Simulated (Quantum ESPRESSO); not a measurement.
# TePb (Fm-3m): phonons against volume

Aim: how the vibrations of TePb shift with volume, and the expansion that follows.

Main program and level: Quantum ESPRESSO 7.5; DFT LDA, scalar-relativistic, plane waves, GBRV ultrasoft pseudopotentials.

Experimental background.

For PbTe, rocksalt (melt-grown single-crystal fragment, about 42 um across, 125 K), “Correlated local dipoles in PbTe” (2017, arxiv:1709.02863) gives, by single-crystal x-ray diffraction: lattice constant a (cubic lattice constant a at 125 K) 6.4397 ± 0.0001 Å.

For PbTe, rock salt (bulk crystal, 5 K), “Lattice Properties of PbX (X = S, Se, Te): Experimental Studies and ab initio Calculations Including Spin-Orbit Effects” (2008, arxiv:0808.3152) quotes earlier work: infrared mode (TO at Gamma) 18 cm⁻¹ [soft, strongly anharmonic mode near a ferroelectric instability].

**1. The starting structure**

The structure is cubic, space group Fm-3m (No. 225). Conventional cell: a = 6.462 Å, b = 6.462 Å, c = 6.462 Å, α = 90.00°, β = 90.00°, γ = 90.00°. Nearest to Te lie 6 Pb at 3.23 Å. Nearest to Pb lie 6 Te at 3.23 Å. Farther neighbours and most contacts between anions are not listed.

**2. A first coarse run**

A cheap single point shows whether the cell is a metal or an insulator and how far it is from rest; that sets the k-mesh and the occupations of what follows.

The input, probe.in:

```
&control
   calculation = 'scf'
   prefix = 'x'
   outdir = './tmp'
   pseudo_dir = './pseudo'
   tprnfor = .true.
   tstress = .true.
   verbosity = 'high'
/
&system
   ibrav = 0
   nat = 2
   ntyp = 2
   ecutwfc = 40.0
   ecutrho = 240.0
   occupations = 'smearing'
   smearing = 'gaussian'
   degauss = 0.01
/
&electrons
   conv_thr = 1.0d-07
   mixing_beta = 0.7
   electron_maxstep = 100
/
ATOMIC_SPECIES
 Te    127.6000  Te.upf
 Pb    207.2000  Pb.upf
CELL_PARAMETERS angstrom
     0.000000000    3.231000000    3.231000000
     3.231000000    0.000000000    3.231000000
     3.231000000    3.231000000    0.000000000
ATOMIC_POSITIONS crystal
 Te     0.500000000   0.500000000   0.500000000
 Pb     0.000000000   0.000000000   0.000000000
K_POINTS automatic
 6 6 6 0 0 0
```

On the command line:

```
$ OMP_NUM_THREADS=1 mpirun -n 8 pw.x -nk 8 -in probe.in > probe.out
```

Log:

```text
Program PWSCF v.7.5

     This program is part of the open-source Quantum ESPRESSO suite
     for quantum simulation of materials; please cite
         "P. Giannozzi et al., J. Phys.:Condens. Matter 21 395502 (2009);
         "P. Giannozzi et al., J. Phys.:Condens. Matter 29 465901 (2017);
         "P. Giannozzi et al., J. Chem. Phys. 152 154105 (2020);
     in publications or presentations arising from this work. More details at

     Message from routine setup:
     using ibrav=0 with symmetry is DISCOURAGED, use correct ibrav instead

     G-vector sticks info
     --------------------
     sticks:   dense  smooth     PW     G-vecs:    dense   smooth      PW
     Sum        1237     823    253                28571    15593    2637

     Using Slab Decomposition

     bravais-lattice index     =            0
     lattice parameter (alat)  =       8.6348  a.u.
     unit-cell volume          =     455.2369 (a.u.)^3
     number of atoms/cell      =            2
     number of atomic types    =            2
     number of electrons       =        20.00
     number of Kohn-Sham states=           14
     kinetic-energy cutoff     =      40.0000  Ry
     charge density cutoff     =     240.0000  Ry
     scf convergence threshold =      1.0E-07
     mixing beta               =       0.7000
     number of iterations used =            8  plain     mixing
     Exchange-correlation= SLA  PZ   NOGX NOGC
                           (   1   1   0   0   0   0   0)

     celldm(1)=   8.634771  celldm(2)=   0.000000  celldm(3)=   0.000000
     celldm(4)=   0.000000  celldm(5)=   0.000000  celldm(6)=   0.000000

     crystal axes: (cart. coord. in units of alat)
               a(1) = (   0.000000   0.707107   0.707107 )
               a(2) = (   0.707107   0.000000   0.707107 )
               a(3) = (   0.707107   0.707107   0.000000 )

     reciprocal axes: (cart. coord. in units 2 pi/alat)
               b(1) = ( -0.707107  0.707107  0.707107 )
               b(2) = (  0.707107 -0.707107  0.707107 )
               b(3) = (  0.707107  0.707107 -0.707107 )

     PseudoPot. # 1 for Te read from file:
     ./pseudo/Te.upf
     Pseudo is Ultrasoft + core correction, Zval =  6.0
     Using radial grid of  891 points,  5 beta functions with:
                l(1) =   0
                l(2) =   0
                l(3) =   1
                l(4) =   1
                l(5) =   2
     Q(r) pseudized with  6 coefficients,  rinner =    1.800   1.800   1.800
                                                       1.800   1.800

     PseudoPot. # 2 for Pb read from file:
     ./pseudo/Pb.upf
     Pseudo is Ultrasoft + core correction, Zval = 14.0
     Using radial grid of  899 points,  6 beta functions with:
                l(1) =   0
                l(2) =   0
                l(3) =   1
                l(4) =   1
                l(5) =   2
                l(6) =   2
     Q(r) pseudized with  6 coefficients,  rinner =    1.000   1.000   1.000
                                                       1.000   1.000

     atomic species   valence    mass     pseudopotential
     Te                6.00   127.60000     Te( 1.00)
     Pb               14.00   207.20000     Pb( 1.00)

     48 Sym. Ops., with inversion, found

                                    s                        frac. trans.

      isym =  1     identity

 cryst.   s( 1) = (     1          0          0      )
                  (     0          1          0      )
                  (     0          0          1      )

 cart.    s( 1) = (  1.0000000 -0.0000000  0.0000000 )
                  ( -0.0000000  1.0000000  0.0000000 )
                  ( -0.0000000  0.0000000  1.0000000 )

      isym =  2     180 deg rotation - cart. axis [0,0,1]

 cryst.   s( 2) = (     0          1         -1      )
                  (     1          0         -1      )
                  (     0          0         -1      )

 cart.    s( 2) = ( -1.0000000  0.0000000  0.0000000 )
                  (  0.0000000 -1.0000000  0.0000000 )
                  (  0.0000000 -0.0000000  1.0000000 )

      isym =  3     180 deg rotation - cart. axis [0,1,0]

 cryst.   s( 3) = (     0         -1          1      )
                  (     0         -1          0      )
                  (     1         -1          0      )

 cart.    s( 3) = ( -1.0000000 -0.0000000 -0.0000000 )
                  (  0.0000000  1.0000000 -0.0000000 )
                  (  0.0000000  0.0000000 -1.0000000 )

      isym =  4     180 deg rotation - cart. axis [1,0,0]

 cryst.   s( 4) = (    -1          0          0      )
                  (    -1          0          1      )
                  (    -1          1          0      )

 cart.    s( 4) = (  1.0000000  0.0000000 -0.0000000 )
                  ( -0.0000000 -1.0000000 -0.0000000 )
                  ( -0.0000000 -0.0000000 -1.0000000 )

      isym =  5     180 deg rotation - cart. axis [1,1,0]

 cryst.   s( 5) = (    -1          0          1      )
[...]
cart.    s( 5) = ( -0.0000000  1.0000000 -0.0000000 )
[...]
isym =  6     180 deg rotation - cart. axis [1,-1,0]

 cryst.   s( 6) = (     0         -1          0      )
[...]
cart.    s( 6) = (  0.0000000 -1.0000000 -0.0000000 )
[...]
isym =  7      90 deg rotation - cart. axis [0,0,-1]

 cryst.   s( 7) = (     0          1          0      )
[...]
cart.    s( 7) = (  0.0000000  1.0000000  0.0000000 )
[...]
isym =  8      90 deg rotation - cart. axis [0,0,1]

 cryst.   s( 8) = (     1          0         -1      )
[...]
cart.    s( 8) = ( -0.0000000 -1.0000000  0.0000000 )
[...]
isym =  9     180 deg rotation - cart. axis [1,0,1]

 cryst.   s( 9) = (    -1          1          0      )
[...]
cart.    s( 9) = (  0.0000000  0.0000000  1.0000000 )
[...]
isym = 10     180 deg rotation - cart. axis [-1,0,1]

 cryst.   s(10) = (     0          0         -1      )
[...]
cart.    s(10) = ( -0.0000000  0.0000000 -1.0000000 )
[...]
isym = 11      90 deg rotation - cart. axis [0,1,0]

 cryst.   s(11) = (     0          0          1      )
[...]
cart.    s(11) = ( -0.0000000 -0.0000000  1.0000000 )
[...]
isym = 12      90 deg rotation - cart. axis [0,-1,0]

 cryst.   s(12) = (     1         -1          0      )
[...]
cart.    s(12) = (  0.0000000 -0.0000000 -1.0000000 )
[...]
5.3571   6.7861   8.7918  11.2886  11.2887  11.7410

     occupation numbers
     1.0000   1.0000   1.0000   1.0000   1.0000   1.0000   1.0000   1.0000
     1.0000   1.0000   0.0000   0.0000   0.0000   0.0000

          k = 0.3536 0.1179-0.1179 (  1955 PWs)   bands (ev):

    -9.5200  -9.4979  -9.4867  -9.4727  -9.4701  -4.1425  -0.2644   5.1937
     5.2581   5.9096   9.2635  10.5077  10.6428  11.9849

     occupation numbers
     1.0000   1.0000   1.0000   1.0000   1.0000   1.0000   1.0000   1.0000
     1.0000   1.0000   0.0000   0.0000   0.0000   0.0000

          k =-0.2357-0.4714 0.4714 (  1942 PWs)   bands (ev):

    -9.5232  -9.5050  -9.4813  -9.4703  -9.4653  -3.4895  -1.2742   4.7869
     5.4802   5.8205   9.2339   9.5096  10.3181  13.4395

     occupation numbers
     1.0000   1.0000   1.0000   1.0000   1.0000   1.0000   1.0000   1.0000
     1.0000   1.0000   0.0000   0.0000   0.0000   0.0000

          k =-0.1179-0.3536 0.3536 (  1943 PWs)   bands (ev):

    -9.5158  -9.5087  -9.4796  -9.4706  -9.4699  -3.6734  -1.0696   4.4510
     6.1066   6.5533   8.4980   8.6889  11.0062  13.9823

     occupation numbers
     1.0000   1.0000   1.0000   1.0000   1.0000   1.0000   1.0000   1.0000
     1.0000   1.0000   0.0000   0.0000   0.0000   0.0000

          k = 0.0000-0.2357 0.2357 (  1943 PWs)   bands (ev):

[...]
occupation numbers
[...]
k = 0.4714 0.0000-0.0000 (  1948 PWs)   bands (ev):

[...]
occupation numbers
[...]
k =-0.1179-0.5893 0.5893 (  1941 PWs)   bands (ev):

[...]
occupation numbers
[...]
k =-0.0000-0.4714 0.4714 (  1935 PWs)   bands (ev):

[...]
occupation numbers
[...]
k =-0.7071 0.0000 0.0000 (  1964 PWs)   bands (ev):

    -9.5618  -9.4952  -9.4867  -9.4581  -9.4581  -3.2872  -0.3031   2.6175
[...]
occupation numbers
     1.0000   1.0000   1.0000   1.0000   1.0000   1.0000   1.0000   1.0000
[...]
k =-0.2357-0.4714 0.7071 (  1938 PWs)   bands (ev):

    -9.5314  -9.4992  -9.4847  -9.4691  -9.4654  -3.6161  -0.7740   4.0987
[...]
occupation numbers
     1.0000   1.0000   1.0000   1.0000   1.0000   1.0000   1.0000   1.0000
     1.0000   1.0000   0.0000   0.0000   0.0000   0.0000

          k =-0.1179-0.3536 0.5893 (  1944 PWs)   bands (ev):

    -9.5350  -9.5018  -9.4775  -9.4750  -9.4616  -3.2382  -1.1468   3.8000
     3.9072   6.7171   8.5181  11.5781  11.8849  13.7362

     occupation numbers
     1.0000   1.0000   1.0000   1.0000   1.0000   1.0000   1.0000   1.0000
     1.0000   1.0000   0.0000   0.0000   0.0000   0.0000

          k =-0.7071 0.2357 0.0000 (  1940 PWs)   bands (ev):

    -9.5486  -9.4950  -9.4863  -9.4678  -9.4581  -3.1733  -0.8179   2.9529
     3.7785   5.8604   9.8521  11.3977  13.0227  13.1330

     occupation numbers
     1.0000   1.0000   1.0000   1.0000   1.0000   1.0000   1.0000   1.0000
     1.0000   1.0000   0.0000   0.0000   0.0000   0.0000

     the Fermi energy is     7.4217 ev

!    total energy              =    -190.62287042 Ry
     estimated scf accuracy    <          6.3E-09 Ry
     smearing contrib. (-TS)   =      -0.00000110 Ry
     internal energy E=F+TS    =    -190.62286932 Ry

     The total energy is F=E-TS. E is the sum of the following terms:
     one-electron contribution =     -46.12745770 Ry
     hartree contribution      =      35.11659574 Ry
     xc contribution           =     -77.51379724 Ry
     ewald contribution        =    -102.09821012 Ry

     convergence has been achieved in   7 iterations

     negative rho (up, down):  1.611E-02 0.000E+00

     Forces acting on atoms (cartesian axes, Ry/au):

     atom    1 type  1   force =     0.00000000    0.00000000   -0.00000000
     atom    2 type  2   force =     0.00000000    0.00000000   -0.00000000
     The non-local contrib.  to forces
     atom    1 type  1   force =     0.00000000   -0.00000000   -0.00000000
     atom    2 type  2   force =     0.00000000    0.00000000   -0.00000000
     The ionic contribution  to forces
     atom    1 type  1   force =    -0.00000000    0.00000000   -0.00000000
     atom    2 type  2   force =    -0.00000000   -0.00000000   -0.00000000
     The local contribution  to forces
     atom    1 type  1   force =     0.00000000    0.00000000    0.00000000
     atom    2 type  2   force =     0.00000000    0.00000000    0.00000000
     The core correction contribution to forces
     atom    1 type  1   force =    -0.00000000    0.00000000    0.00000000
     atom    2 type  2   force =     0.00000000    0.00000000    0.00000000
     The Hubbard contrib.    to forces
     atom    1 type  1   force =     0.00000000    0.00000000    0.00000000
     atom    2 type  2   force =     0.00000000    0.00000000    0.00000000
     The SCF correction term to forces
     atom    1 type  1   force =    -0.00000000    0.00000000    0.00000000
     atom    2 type  2   force =    -0.00000000    0.00000000   -0.00000000

     Total force =     0.000000     Total SCF correction =     0.000000

     Computing stress (Cartesian axis) and pressure

     negative rho (up, down):  1.611E-02 0.000E+00
          total   stress  (Ry/bohr**3)                   (kbar)     P=      -18.35
  -0.00012473   0.00000000  -0.00000000          -18.35        0.00       -0.00
   0.00000000  -0.00012473  -0.00000000            0.00      -18.35       -0.00
  -0.00000000  -0.00000000  -0.00012473           -0.00       -0.00      -18.35

     kinetic stress (kbar)   6584.40      0.00     -0.00
                                0.00   6584.40     -0.00
                               -0.00     -0.00   6584.40

     local   stress (kbar)   3729.81      0.00      0.00
                                0.00   3729.81     -0.00
                                0.00     -0.00   3729.81

     nonloc. stress (kbar)    424.62     -0.00     -0.00
                               -0.00    424.62     -0.00
                               -0.00     -0.00    424.62

     hartree stress (kbar)   3782.52     -0.00      0.00
                               -0.00   3782.52      0.00
                                0.00      0.00   3782.52

     exc-cor stress (kbar)  15530.02      0.00      0.00
                                0.00  15530.02      0.00
                                0.00      0.00  15530.02

     corecor stress (kbar) -19072.39     -0.00     -0.00
                               -0.00 -19072.39     -0.00
                               -0.00     -0.00 -19072.39

     ewald   stress (kbar) -10997.33      0.00      0.00
                                0.00 -10997.33      0.00
                                0.00      0.00 -10997.33

     hubbard stress (kbar)      0.00      0.00      0.00
                                0.00      0.00      0.00
                                0.00      0.00      0.00

     DFT-D   stress (kbar)      0.00      0.00      0.00
[...]
XDM     stress (kbar)      0.00      0.00      0.00
[...]
dft-nl  stress (kbar)      0.00      0.00      0.00
                                0.00      0.00      0.00
                                0.00      0.00      0.00

     TS-vdW  stress (kbar)      0.00      0.00      0.00
                                0.00      0.00      0.00
                                0.00      0.00      0.00

     MDB     stress (kbar)      0.00      0.00      0.00
                                0.00      0.00      0.00
                                0.00      0.00      0.00

     3D-RISM stress (kbar)      0.00      0.00      0.00
                                0.00      0.00      0.00
                                0.00      0.00      0.00

     Writing all to output data dir ./tmp/x.save/ :
     XML data file, charge density, pseudopotentials, collected wavefunctions

   JOB DONE.
```

The job ended after 12 s (8 MPI ranks of AMD EPYC (Zen 3), shared host).

Numbers from this step:

- volume per atom: 33.73 Å³
- pressure: -1.835 GPa
- gap on the k-mesh: 0.6234 eV

The start is under -1.8 GPa at this level and looks like an insulator or semiconductor on this mesh.

(Part 1 of 8 ends here.)

[Logs are printed without paths, hosts, clocks, repeated set-up lines and the standing remarks that a program may print on its own settings, such as how far it seeks lower states.]

[Hosts, paths, dates, database ids (printed as entryN), source tags and the programs' standing remarks are cut or masked in the printed files.]

[A step with changed settings may run another functional than the one named; its input shows which.]

[Pressures of single members of a volume series are the stress at the run's cutoff; with an incomplete basis they can lie off −dE/dV of the same runs, and they are not shown converged.]
